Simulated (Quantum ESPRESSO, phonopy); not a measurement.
# KCl: gap against volume, fitted and tested on a withheld row

System: KCl, 1 K and 1 Cl in the cell, space group Fm-3m. From the study “Grüneisen parameters and expansion of KCl (Fm-3m)”.

Method: DFT LDA, scalar-relativistic, plane waves, GBRV ultrasoft pseudopotentials (Quantum ESPRESSO 7.5). Settings shared by all rows: cutoff 40 Ry. The printed pressures lie 0.73 GPa below −dE/dV of the same runs on average, in a series that spans 1.9 GPa: energy and stress disagree, as they do when the basis is incomplete, so the pressures are not converged, and volume, bulk modulus and expansion from the fit are rough. The supercell is 7.1 Å across at its narrowest and was not tested against a larger one: only its own wavevectors are exact, and acoustic branches between them, with the entropy at low temperature, can be off.

Results; the value marked ? is withheld:

```csv
volume (Å³/atom),gap (eV)
26.818,5.282
27.232,5.221
27.647,?
28.062,5.107
28.477,5.052
29.029,4.982
```

What gap should the row at volume = 27.647 Å³/atom hold? Fit a suitable law to the other rows.

**Law.** While the same band edges bound the gap, it moves smoothly with the deformation; a parabola in u = ln(V/28.062) holds the slope and its change. In symbols, E_g = c0 + c1 u + c2 u², with gap in eV.

**Fit.** Least squares on 5 rows gives c0 = 5.10666, c1 = -3.75577 and c2 = 2.32147.

```csv
volume (Å³/atom),u,computed,fit,computed − fit
26.818,-0.045343,5.282,5.2817,0.0003
27.232,-0.030024,5.221,5.2215,-0.0005
28.062,0,5.107,5.1067,0.0003
28.477,0.01468,5.052,5.0520,0.0000
29.029,0.033879,4.982,4.9821,-0.0001
```

The slope at u = 0 is -3.76 eV per unit of ln V, the volume deformation potential of the gap.

**Prediction.** At volume = 27.647 Å³/atom, u = -0.014899, so the law predicts 5.1631 eV. The computed value is 5.163 eV, within one unit of its last digit of the prediction. The row lies between fitted rows, so this is an interpolation. The miss is of the size of the rounding of the printed values.

Wall times in the study that this comes from, which may hold more runs than are used here (LDA, KCl, cutoff 40 Ry), on shared hosts:

| program | run | atoms | k-mesh | supercell | hardware | runs | wall time |
| --- | --- | --- | --- | --- | --- | --- | --- |
| Quantum ESPRESSO's pw.x | SCF | 2 | 6×6×6 | – | 8 MPI ranks of Arm Neoverse N1 | 7 | 4.1 to 6.2 s each |
| Quantum ESPRESSO's pw.x | cell relaxation | 2 | 6×6×6 | – | 8 MPI ranks of Arm Neoverse N1 | 1 | 32 s |
| Quantum ESPRESSO's ph.x | phonons by linear response | 2 | 6×6×6 | – | 8 MPI ranks of Arm Neoverse N1 | 6 | 64 to 73 s each |
| Quantum ESPRESSO's pw.x | SCF | 16 in the unit cell | 3×3×3 | 2×2×2 | 4 MPI ranks of Arm Neoverse N1 | 7 | 5 to 6.6 min each |

Each time is that of one step. Some steps read the files of earlier runs, which need not all be listed here.

[Logs are printed without paths, hosts, clocks, repeated set-up lines and the standing remarks that a program may print on its own settings, such as how far it seeks lower states.]

[Hosts, paths, dates, database ids (printed as entryN), source tags and the programs' standing remarks are cut or masked in the printed files.]

[A step with changed settings may run another functional than the one named; its input shows which.]
